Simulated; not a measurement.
# Angle-resolved view of bilayer Nb2CS2, part 4 of 4

Wanted: the bands by layer, the work function or ionisation potential, and valence spectra of bilayer Nb2CS2.

DFT, PBEsol, plane-wave PAW, default files, scalar-relativistic (the session's first sound run).

So far, work function, upper face (eV): step 2 (relaxing the atoms, PBEsol) 5.83; step 3 (layer-resolved bands, DOS and potential, PBEsol) 5.65; step 4 (with spin–orbit coupling, PBEsol spin-orbit) 5.65.

## Step 5: Before relaxation

This step: DFT, PBEsol, plane-wave PAW, default files, scalar-relativistic.

The unrelaxed cell shows how much of the result comes from relaxation.

input.yaml reads:

```yaml
crystal:
  lattice:
    - [3.269, 0.0, 0.0]
    - [-1.6345, 2.831037045, 0.0]
    - [0.0, 0.0, 29.239302]
  atoms:
    - { symbol: S, position: [0.666666667, 0.333333333, 0.743495929] }
    - { symbol: Nb, position: [0.333333333, 0.666666667, 0.687372017] }
    - { symbol: C, position: [0.0, 0.0, 0.64615602] }
    - { symbol: Nb, position: [0.666666667, 0.333333333, 0.604940022] }
    - { symbol: S, position: [0.333333333, 0.666666667, 0.548816111] }
    - { symbol: S, position: [0.666666667, 0.333333333, 0.451183889] }
    - { symbol: Nb, position: [0.333333333, 0.666666667, 0.395059978] }
    - { symbol: C, position: [0.0, 0.0, 0.35384398] }
    - { symbol: Nb, position: [0.666666667, 0.333333333, 0.312627983] }
    - { symbol: S, position: [0.333333333, 0.666666667, 0.256504071] }
kpoints:
  mp_grid: { grid: [12, 12, 1] }
scf:
  occupations: { method: fermi_dirac, width: 0.02 }
  n_extra_bands: 10
hamiltonian:
  xc: pbesol
  pseudopotentials: { kind: paw }
output:
  forces: true
  write_potential: true
  volumetric_format: []
  efg: { contact_densities: true }
  dos:
    projected: true
    de: 0.05
    e_range: [-30, 12]
    method: { smearing: { sigma: 0.12, scheme: gaussian } }
  eigenstates:
    kpoints:
      - [0.33333333, 0.33333333, 0.0]
      - [0.31666667, 0.31666667, 0.0]
      - [0.3, 0.3, 0.0]
      - [0.28333333, 0.28333333, 0.0]
      - [0.26666667, 0.26666667, 0.0]
      - [0.25, 0.25, 0.0]
      # [... 40 more points ...]
      - [0.36666667, 0.26666667, 0.0]
      - [0.35, 0.3, 0.0]
    e_range: [-8.0, 6.0]
    unfold:
      supercell_matrix: [[1, 0, 0], [0, 1, 0], [0, 0, 1]]
      layers:
        axis: 3
        edges: [0.119702, 0.333236, 0.423267, 0.576733, 0.666763, 0.880297]
```

Started as:

```console
> dft run input.yaml --threads 2 --pin off --max-ram 6144MiB --backend cpu --events-out ev --progress --plain --runs-dir out
```

Numbers of over 12 decimals in the logs are rounded to 6 here.

The program printed:

```text
[...]
Crystal: 10 atoms, lattice volume = 270.600 Å³
Basis set: ecut = 420 eV, 5389 PW (Γ), exchange–correlation on 48×48×400 points (8 copies of the dense FFT grid, shifted against one another)
Bands: 52, of which v1, the nominal top of the filled ones, is band 42 counted from 1 (41 counted from 0)
Symmetry: 12 space group operations
[...]
k-points: 19 of 144
[...]
SCF iter   1: F=—  HF=-22024.443664 eV  |F-HF|=—  |Δ(HF+E_count)|=         —  Δρ=4.82e-3  dr2=8.55e-2  ethr=1.77e-3  ⟨swp⟩=9.1  Hψ=4929  notcnv=0  defer=1
[...]
SCF iter   8: F=-22024.431083 eV  HF=-22024.431083 eV  |F-HF|=4.62e-9  |Δ(HF+E_count)|=   8.75e-9  Δρ=9.07e-7  dr2=1.21e-8  ethr=1.19e-10  ⟨swp⟩=17.4  Hψ=8130  notcnv=0
SCF 1 converged in 8 iterations: F = -22024.431083 eV  dr2 = 1.21e-8
[...]
SCF converged after 8 iterations
Free energy (F): -22024.431083 eV
[...]
Internal energy: -22024.424400 eV  (E = F + TS)
E sigma→0 (E₀):  -22024.427742 eV
Entropy (-TS):   -0.006683 eV (-0.668 meV/atom)
Fermi energy:    4.930406 eV
[...]
--- Forces (eV/Å), atoms counted from 1 ---
  atom   1  S     -0.00000000     0.00000000    -0.32926510
  atom   2  Nb    -0.00000000     0.00000000    -0.29172437
  atom   3  C      0.00000000     0.00000000     0.03529202
  atom   4  Nb     0.00000000    -0.00000000     0.30943097
  atom   5  S      0.00000000     0.00000000     0.31661544
  atom   6  S     -0.00000000    -0.00000000    -0.31661544
  atom   7  Nb    -0.00000000     0.00000000    -0.30943097
  atom   8  C     -0.00000000    -0.00000000    -0.03529202
  atom   9  Nb     0.00000000    -0.00000000     0.29172437
  atom  10  S      0.00000000     0.00000000     0.32926510
  max |Σ_I F_I| component: 1.67e-16 eV/Å
[...]
atom   1  S  V_zz =    -3.657269   η = 0.0000   by run symmetry: allowed
            electrostatic potential = -1630.634556 V   contact ρ = 19703.874035 e/Å³
  atom   2  Nb V_zz =    -3.125936   η = 0.0000   by run symmetry: allowed
            electrostatic potential = -6129.551559 V   contact ρ = 540032.880384 e/Å³
  atom   3  C  V_zz =    +0.316019   η = 0.0000   by run symmetry: allowed
            electrostatic potential = -411.322460 V   contact ρ = 862.373379 e/Å³
  atom   4  Nb V_zz =    -3.038311   η = 0.0000   by run symmetry: allowed
            electrostatic potential = -6129.554722 V   contact ρ = 540032.737697 e/Å³
  atom   5  S  V_zz =    -2.460822   η = 0.0000   by run symmetry: allowed
            electrostatic potential = -1630.583462 V   contact ρ = 19704.242172 e/Å³
  atom   6  S  V_zz =    -2.460822   η = 0.0000   by run symmetry: allowed
            electrostatic potential = -1630.583462 V   contact ρ = 19704.242172 e/Å³
  atom   7  Nb V_zz =    -3.038311   η = 0.0000   by run symmetry: allowed
            electrostatic potential = -6129.554722 V   contact ρ = 540032.737697 e/Å³
  atom   8  C  V_zz =    +0.316019   η = 0.0000   by run symmetry: allowed
            electrostatic potential = -411.322460 V   contact ρ = 862.373379 e/Å³
  atom   9  Nb V_zz =    -3.125936   η = 0.0000   by run symmetry: allowed
            electrostatic potential = -6129.551559 V   contact ρ = 540032.880384 e/Å³
  atom  10  S  V_zz =    -3.657269   η = 0.0000   by run symmetry: allowed
            electrostatic potential = -1630.634556 V   contact ρ = 19703.874035 e/Å³
--- Band table (eV; the first three rows and the last of 19) ---
  k-point 0: bands = [... 38 lower, 4.1782, 4.1782, 4.5640, 4.8535, 4.8535, 4.9248, 4.9248, 4.9465, ... 6 higher]
  k-point 1: bands = [... 38 lower, 3.7935, 3.8187, 4.3700, 4.4882, 5.1191, 5.1896, 5.2102, 5.4198, ... 6 higher]
  k-point 2: bands = [... 38 lower, 3.5027, 3.5280, 3.9077, 4.0196, 5.3157, 5.3755, 5.4984, 5.7917, ... 6 higher]
  k-point 18: bands = [... 38 lower, 1.9813, 1.9813, 5.5346, 5.7561, 5.8147, 5.8147, 5.8336, 5.8336, ... 6 higher]
```

It took 24 s on 2 threads of Arm Neoverse V2, shared host; peak memory 0.77 GiB; 47 s of CPU time.

This step gave:

```
free energy               : -22024.4311 eV
energy at zero smearing   : -22024.4277 eV
smearing term TS          : 0.006683 eV
Fermi energy              : 4.930 eV
DOS at the Fermi level    : 3.567 states/eV/cell
work function, upper face : 5.582 eV
work function, lower face : 5.582 eV
```

A(k,E), total over k along the path and E. Zero: Fermi level.

Values in eV⁻¹, 12 rows by 16 columns, each cell a mean:
```
1.9 2.6 2.5 3.5 4.0 4.0 4.0 3.9 3.7 3.0 4.0 4.0 3.4 4.2 4.6 1.7
4.5 1.3 0.6 0.6 1.9 2.5 2.0 2.3 3.2 3.8 2.7 1.2 1.0 0.6 1.0 4.4
1.2 3.4 3.6 2.8 2.5 3.6 5.6 4.5 2.2 0.8 0.4 0.3 0.3 0.3 1.2 1.4
0.3 0.4 1.0 1.9 2.6 3.7 5.3 4.8 2.9 1.2 0.7 0.9 1.1 1.8 1.3 0.3
0.3 0.4 0.7 2.1 4.2 5.3 3.5 4.4 5.4 5.5 4.7 3.5 2.9 1.5 0.4 0.3
1.3 2.3 4.0 4.8 4.6 3.5 3.7 3.5 4.0 4.0 4.1 4.9 5.2 5.0 2.8 1.3
6.6 5.9 4.6 3.2 3.5 2.8 1.5 2.1 3.2 2.6 2.4 1.8 1.5 2.3 4.9 6.5
4.3 5.0 4.8 4.6 3.1 2.2 2.6 2.3 2.8 4.7 5.1 5.9 6.3 6.6 6.4 4.4
6.1 4.9 4.9 4.5 2.6 3.0 3.1 3.1 2.6 3.0 4.1 3.6 3.1 2.8 3.4 6.0
2.4 2.6 2.2 1.9 2.6 1.1 0.5 0.7 2.0 2.4 2.2 1.3 1.3 1.4 2.4 2.5
0.3 0.3 0.2 0.2 0.4 1.5 1.9 1.8 0.9 0.3 0.4 1.7 2.0 2.0 1.0 0.3
0.1 0.1 0.1 0.1 0.1 0.2 0.2 0.2 0.1 0.1 0.1 0.2 0.3 0.2 0.1 0.1
```
Columns: k along the path (Å⁻¹) from 0 to 3.03; rows upwards: E (eV) from -7.7 to 2.01.

Peaks of A(k,E) at the labelled points: for each region the eleven nearest the zero at most, each over 6 % of that point's highest, and the highest may be left out; weight and spread sum the levels within three half widths or 0.3 eV, so near peaks share levels. Peaks of the spectral function, the first 40 of 70 rows:

| point | weight on | E (eV) | A (1/eV) | weight near the peak | rms spread of levels (eV) |
| --- | --- | --- | --- | --- | --- |
| K | total | -5.26 | 9.749 | 7 | 0.193 |
| K | total | -4.82 | 7.499 | 6 | 0.211 |
| K | total | -3.76 | 9.16 | 6 | 0.167 |
| K | total | -3.4 | 7.962 | 8 | 0.23 |
| K | total | -2.98 | 5.967 | 6 | 0.196 |
| K | total | 0.88 | 10.89 | 6 | 0.106 |
| K | top | -5.24 | 1.26 | 1.392 | 0.204 |
| K | top | -4.82 | 2.133 | 1.251 | 0.18 |
| K | top | -3.28 | 2.863 | 1.933 | 0.153 |
| K | top | 0.88 | 2.114 | 1.163 | 0.104 |
| K | middle | -5.02 | 2.093 | 1.851 | 0.219 |
| K | middle | -4.72 | 1.832 | 1.376 | 0.15 |
| K | middle | -3.82 | 2.965 | 1.375 | 0.052 |
| K | middle | -2.96 | 2.755 | 1.259 | 0.028 |
| K | middle | 0.86 | 1.028 | 0.622 | 0.123 |
| Γ | total | -6.58 | 2.794 | 2 | 0.126 |
| Γ | total | -6.38 | 2.811 | 2 | 0.126 |
| Γ | total | -4.56 | 8.851 | 5 | 0.162 |
| Γ | total | -4.18 | 3.397 | 5 | 0.162 |
| Γ | total | -3.36 | 2.568 | 1 | 0 |
| Γ | total | -2.06 | 9.331 | 5 | 0.108 |
| Γ | total | -1.38 | 3.277 | 1 | 0 |
| Γ | total | -0.76 | 9.504 | 5 | 0.157 |
| Γ | total | -0.04 | 10.84 | 6 | 0.13 |
| Γ | total | 1.36 | 8.858 | 4 | 0.001 |
| Γ | total | 2.1 | 4.671 | 2 | 0.005 |
| Γ | top | -6.58 | 0.53 | 0.398 | 0.126 |
| Γ | top | -6.38 | 0.581 | 0.398 | 0.126 |
| Γ | top | -4.56 | 1.284 | 0.756 | 0.175 |
| Γ | top | -4.16 | 0.595 | 0.756 | 0.175 |
| Γ | top | -3.36 | 0.688 | 0.283 | 0 |
| Γ | top | -2.06 | 2.254 | 1.23 | 0.11 |
| Γ | top | -1.4 | 0.713 | 0.22 | 0 |
| Γ | top | -0.76 | 1.82 | 0.972 | 0.162 |
| Γ | top | -0.04 | 2.135 | 1.191 | 0.132 |
| Γ | top | 1.36 | 1.928 | 0.877 | 0.001 |
| Γ | top | 2.1 | 0.792 | 0.33 | 0.005 |
| Γ | middle | -6.6 | 0.383 | 0.23 | 0.119 |
| Γ | middle | -4.54 | 0.521 | 0.591 | 0.188 |
| Γ | middle | -4.14 | 0.944 | 0.591 | 0.188 |

This run's widths, added to any smearing of the DOS itself: Gaussian 0.6 eV, Lorentzian 0.1 eV plus 0.03 an eV of depth. The intensity by binding energy, zero at the Fermi level; values in % of the maximum within 13 eV:

| binding energy (eV) | 21.2 eV | 60 eV | 1253.6 eV | 1486.7 eV | 5950 eV |
| --- | --- | --- | --- | --- | --- |
| -1.0 | 0.854 | 0.971 | 1.08 | 0.976 | 0.384 |
| -0.5 | 2.29 | 2.23 | 2.72 | 2.45 | 0.850 |
| 0.0 | 12.9 | 10.8 | 14.7 | 13.2 | 4.17 |
| 0.5 | 28.7 | 24.5 | 32.7 | 29.3 | 9.24 |
| 1.0 | 33.3 | 35.2 | 39.0 | 34.9 | 11.2 |
| 1.5 | 34.1 | 44.1 | 43.0 | 38.5 | 13.1 |
| 2.0 | 52.9 | 75.1 | 71.5 | 64.1 | 23.0 |
| 2.5 | 61.0 | 86.3 | 83.0 | 74.5 | 27.1 |
| 3.0 | 55.2 | 73.8 | 72.9 | 65.5 | 23.9 |
| 3.5 | 62.5 | 72.6 | 73.2 | 65.7 | 22.9 |
| 4.0 | 90.1 | 90.6 | 90.6 | 81.4 | 27.6 |
| 4.5 | 91.7 | 93.8 | 90.9 | 81.6 | 28.1 |
| 5.0 | 59.8 | 64.8 | 64.2 | 57.9 | 22.1 |
| 5.5 | 42.2 | 43.8 | 45.3 | 41.1 | 17.6 |
| 6.0 | 27.8 | 26.6 | 29.1 | 26.5 | 12.2 |
| 6.5 | 14.3 | 13.6 | 15.3 | 14.0 | 6.48 |
| 7.0 | 4.48 | 4.62 | 5.21 | 4.78 | 2.34 |
| 7.5 | 1.76 | 2.18 | 2.50 | 2.32 | 1.30 |
| 8.0 | 1.14 | 1.70 | 2.02 | 1.90 | 1.20 |
| 8.5 | 0.904 | 1.64 | 2.02 | 1.92 | 1.33 |
| 9.0 | 0.844 | 1.87 | 2.37 | 2.27 | 1.68 |
| 9.5 | 1.01 | 2.63 | 3.32 | 3.19 | 2.41 |
| 10.0 | 1.99 | 5.39 | 6.51 | 6.21 | 4.51 |
| 10.5 | 7.33 | 18.5 | 20.9 | 19.8 | 13.2 |
| 11.0 | 12.8 | 35.9 | 40.5 | 38.4 | 26.2 |
| 11.5 | - | 25.9 | 34.2 | 33.2 | 27.4 |
| 12.0 | - | 38.0 | 64.6 | 64.4 | 62.6 |
| 12.5 | - | 55.9 | 99.4 | 99.5 | 99.6 |
| 13.0 | - | 37.9 | 68.1 | 68.4 | 71.0 |
| 13.5 | - | 19.0 | 34.4 | 34.8 | 37.4 |
| 14.0 | - | 7.46 | 13.9 | 14.0 | 15.2 |
| 14.5 | - | 3.07 | 5.54 | 5.56 | 5.84 |
| 15.0 | - | 1.73 | 2.97 | 2.97 | 3.01 |
| 15.5 | - | 1.16 | 1.94 | 1.94 | 1.92 |

The planar mean, electrostatic potential oscillates, so the rows of the table below give means over windows of 1 Å about each position, cut where the curve ends. Its maxima inside the range that stand out by 2 % of the span (Å: eV): 8.2: -5.29, 10.1: -9.01, 10.7: -8.93, 12.4: -5.46, 14.6: 4.64, 16.8: -5.46, 18.6: -8.93, 19.2: -9.01, 21.1: -5.29. Its minima: 7.6: -7.33, 9.2: -18.7, 10.4: -9.58, 11.5: -18.8, 13.0: -7.36, 16.2: -7.36, 17.7: -18.8, 18.9: -9.58, 20.0: -18.7, 21.6: -7.33.

From the Fermi level. The planar mean, electrostatic potential by z; means over each step:

| z (Å) | planar mean, electrostatic potential (eV) |
| --- | --- |
| 0 | 5.58 |
| 1 | 5.58 |
| 2 | 5.58 |
| 3 | 5.58 |
| 4 | 5.58 |
| 5 | 5.56 |
| 6 | 4.95 |
| 7 | -2.55 |
| 8 | -6.64 |
| 9 | -15.7 |
| 10 | -10.3 |
| 11 | -12.7 |
| 12 | -12.5 |
| 13 | -6.63 |
| 14 | 0.672 |
| 15 | 2.79 |
| 16 | -6.25 |
| 17 | -9.51 |
| 18 | -14.8 |
| 19 | -9.40 |
| 20 | -16.1 |
| 21 | -7.60 |
| 22 | -4.88 |
| 23 | 4.24 |
| 24 | 5.53 |
| 25 | 5.58 |
| 26 | 5.58 |
| 27 | 5.58 |
| 28 | 5.58 |
| 29 | 5.58 |

Spectra as before, but with a recipe of its own (widths, and in some runs the light), which changes peak heights and what is resolved: Gaussian 0.6 eV, Lorentzian 0.1 eV plus 0.03 times the binding energy, unpolarised light, analyser at 54.7°, emission 60° from the normal, Fermi edge at 77 K; some photon energies differ too.

Levels are drawn here with a half width of 0.15 eV, so heights of A(k,E) don't compare between steps with other widths.

The two runs compared:

| quantity | this run | base run | difference |
| --- | --- | --- | --- |
| work function, upper face (eV) | 5.5817 | 5.653 | -0.0713 |
| work function, lower face (eV) | 5.5817 | 5.653 | -0.0713 |
| DOS at the Fermi level (states/eV/cell) | 3.5667 | 3.2108 | 0.356 |

One result that differs is the work function, upper face, 5.58 eV against 5.65 eV.

## Step 6: Spin texture

This step: DFT, PBEsol, plane-wave PAW, default files, with spin-orbit coupling.

Spinor states on a small grid round the zone centre. With an inversion centre and no moments every level is a pair of opposite spins, so no net spin is expected.

input.yaml reads:

```yaml
crystal:
  lattice:
    - [3.269, 0.0, 0.0]
    - [-1.6345, 2.831037045, 0.0]
    - [0.0, 0.0, 29.239302]
  atoms:
    - { symbol: S, position: [0.6666666667, 0.3333333333, 0.7352270418] }
    - { symbol: Nb, position: [0.3333333333, 0.6666666667, 0.6798600392] }
    - { symbol: C, position: [0.0, 0.0, 0.6400770638] }
    - { symbol: Nb, position: [0.6666666667, 0.3333333333, 0.5998562337] }
    - { symbol: S, position: [0.3333333333, 0.6666666667, 0.5447795982] }
    - { symbol: S, position: [0.6666666667, 0.3333333333, 0.4552204018] }
    - { symbol: Nb, position: [0.3333333333, 0.6666666667, 0.4001437663] }
    - { symbol: C, position: [0.0, 0.0, 0.3599229362] }
    - { symbol: Nb, position: [0.6666666667, 0.3333333333, 0.3201399608] }
    - { symbol: S, position: [0.3333333333, 0.6666666667, 0.2647729582] }
kpoints:
  mp_grid: { grid: [12, 12, 1] }
  band_path:
    path:
      - [-0.1300694, -0.0476087, 0.0]
      - [-0.097552, -0.0638674, 0.0]
      - [-0.0650347, -0.080126, 0.0]
      - [-0.0325173, -0.0963847, 0.0]
      - [0.0, -0.1126434, 0.0]
      - [0.0325173, -0.1289021, 0.0]
      # [... 73 more points ...]
      - [0.097552, 0.0638674, 0.0]
      - [0.1300694, 0.0476087, 0.0]
    npoints: 1
scf:
  occupations: { method: fermi_dirac, width: 0.02 }
  n_extra_bands: 20
hamiltonian:
  xc: pbesol
  pseudopotentials: { kind: paw_fr }
output:
  forces: true
  write_potential: true
  volumetric_format: []
  fatbands: true
magnetization:
  noncollinear: true
  spin_orbit: true
```

The program printed:

```text
[...]
Crystal: 10 atoms, lattice volume = 270.600 Å³
Basis set: ecut = 420 eV, 5389 PW (Γ), exchange–correlation on 48×48×400 points (8 copies of the dense FFT grid, shifted against one another)
Bands: 104, of which v1, the nominal top of the filled ones, is band 84 counted from 1 (83 counted from 0)
Symmetry: 12 space group operations + 12 with time reversal
[...]
k-points: 19 of 144
Projection manifold: j_resolved (fully-relativistic pseudo-atomic orbitals)
[...]
SCF iter   1: F=—  HF=-22038.916806 eV  |F-HF|=—  |Δ(HF+E_count)|=         —  Δρ=9.79e-2  dr2=3.98e1  dr2_m=0.00e0 (ungated)  ethr=3.10e-3  |M|=0.00e0 ∫|m|=0.00e0 μB  |m|>n=0.0e0 m-floor=0.0e0 τ_xc=0.0e0  β_m=1.00  ⟨swp⟩=8.0  Hψ=5459  notcnv=0  defer=40
[...]
SCF iter  10: F=-22028.378177 eV  HF=-22028.378177 eV  |F-HF|=8.72e-9  |Δ(HF+E_count)|=   7.20e-9  Δρ=1.06e-6  dr2=1.59e-8  dr2_m=0.00e0 (ungated)  ethr=1.19e-10  |M|=0.00e0 ∫|m|=0.00e0 μB  |m|>n=0.0e0 m-floor=0.0e0 τ_xc=0.0e0  ⟨swp⟩=20.7  Hψ=9033  notcnv=0
SCF 1 converged in 10 iterations: F = -22028.378177 eV  dr2 = 1.59e-8
[...]
SCF converged after 10 iterations
Magnetization: |M| = 0.0000 μB,  M = (+0.0000, +0.0000, +0.0000) μB
Absolute magnetization: 0.0000 μB (∫|m|)
  site 0: m = (+0.0000, +0.0000, +0.0000) μB, |m| = 0.0000 μB  (R = 1.03 Å)
  site 1: m = (+0.0000, +0.0000, +0.0000) μB, |m| = 0.0000 μB  (R = 0.91 Å)
  site 2: m = (+0.0000, +0.0000, +0.0000) μB, |m| = 0.0000 μB  (R = 0.91 Å)
  site 3: m = (+0.0000, +0.0000, +0.0000) μB, |m| = 0.0000 μB  (R = 0.92 Å)
  site 4: m = (+0.0000, +0.0000, +0.0000) μB, |m| = 0.0000 μB  (R = 1.02 Å)
  site 5: m = (+0.0000, +0.0000, +0.0000) μB, |m| = 0.0000 μB  (R = 1.02 Å)
  site 6: m = (+0.0000, +0.0000, +0.0000) μB, |m| = 0.0000 μB  (R = 0.92 Å)
  site 7: m = (+0.0000, +0.0000, +0.0000) μB, |m| = 0.0000 μB  (R = 0.91 Å)
  site 8: m = (+0.0000, +0.0000, +0.0000) μB, |m| = 0.0000 μB  (R = 0.91 Å)
  site 9: m = (+0.0000, +0.0000, +0.0000) μB, |m| = 0.0000 μB  (R = 1.03 Å)
Free energy (F): -22028.378177 eV
[...]
Internal energy: -22028.372586 eV  (E = F + TS)
E sigma→0 (E₀):  -22028.375382 eV
Entropy (-TS):   -0.005592 eV (-0.559 meV/atom)
Fermi energy:    4.847768 eV
[...]
--- Forces (eV/Å), atoms counted from 1 ---
  atom   1  S      0.00000000    -0.00000000     0.05468362
  atom   2  Nb     0.00000000     0.00000000     0.23723535
  atom   3  C     -0.00000000    -0.00000000    -0.03117713
  atom   4  Nb     0.00000000    -0.00000000    -0.00070116
  atom   5  S      0.00000000     0.00000000    -0.01154376
  atom   6  S      0.00000000    -0.00000000     0.01154376
  atom   7  Nb    -0.00000000     0.00000000     0.00070116
  atom   8  C      0.00000000     0.00000000     0.03117713
  atom   9  Nb     0.00000000    -0.00000000    -0.23723535
  atom  10  S     -0.00000000     0.00000000    -0.05468362
  max |Σ_I F_I| component: 1.81e-19 eV/Å
--- Band table (eV; the first three rows and the last of 19) ---
  k-point 0: bands = [... 80 lower, 4.6941, 4.6941, 4.7149, 4.7149, 4.7903, 4.7903, 4.8250, 4.8250, ... 16 higher]
  k-point 1: bands = [... 80 lower, 4.3809, 4.3809, 4.4473, 4.4473, 5.0051, 5.0051, 5.1185, 5.1185, ... 16 higher]
  k-point 2: bands = [... 80 lower, 3.8222, 3.8222, 3.9940, 3.9940, 5.2183, 5.2183, 5.3201, 5.3201, ... 16 higher]
  k-point 18: bands = [... 80 lower, 5.4488, 5.4488, 5.6567, 5.6567, 5.6837, 5.6837, 5.6884, 5.6884, ... 16 higher]
```

The job ended after 9.8 min (2 threads; peak memory 2.5 GiB).

Numbers from this step:

| Quantity | Value |
| --- | --- |
| free energy | -22028.3782 eV |
| energy at zero smearing | -22028.3754 eV |
| smearing term TS | 0.005592 eV |
| Fermi energy | 4.848 eV |
| work function, upper face | 5.652 eV |
| work function, lower face | 5.652 eV |

The spin that the program lists for each member of a degenerate pair is arbitrary, and the pair's sum vanishes, so no texture is drawn.

## Step 7: Summary of results

```
work function : 5.65 eV
```

What this shows: The Fermi level of bilayer Nb2CS2 lies 5.65 eV below the vacuum. At 21.2 eV the valence spectrum has its highest listed peaks within 10.8 eV at 1.1 eV (Nb 4d), 2.5 eV (Nb 4d) and 4.4 eV (Nb 4d). At 1486.7 eV the valence spectrum has its highest listed peaks within 13 eV at 2.4 eV (Nb 4d), 4.4 eV (Nb 4d), 11.0 eV (mixed, C 2s leading) and 12.4 eV (S 3s). The shell named is the one with most of the intensity, cross sections included, not always the one with most states there. In the main run, from 1486.7 eV towards hard X-rays the S 3s share grows by 32 points, as its cross section falls more slowly with photon energy than those of the shells it gains on. With spin-orbit coupling on, the work function stays within 0.02 eV. With the starting positions, the work function moves from 5.65 to 5.58 eV. The run has no spin polarisation and ends without a clear gap; magnetic or distorted states weren't searched for. The in-plane lattice is the parent's, not this functional's own. Small or evenly spaced maxima in the DOS and spectra can be ripples of the k-mesh.

[Logs are printed without paths, hosts, clocks, repeated set-up lines and the standing remarks that a program may print on its own settings, such as how far it seeks lower states.]

[Hosts, paths, dates, database ids (printed as entryN), source tags and the programs' standing remarks are cut or masked in the printed files.]

[Maps of the electrostatic potential energy from the program leave out the sawtooth potential of an applied field or a dipole correction, so their vacuum need not be flat; work functions include it.]
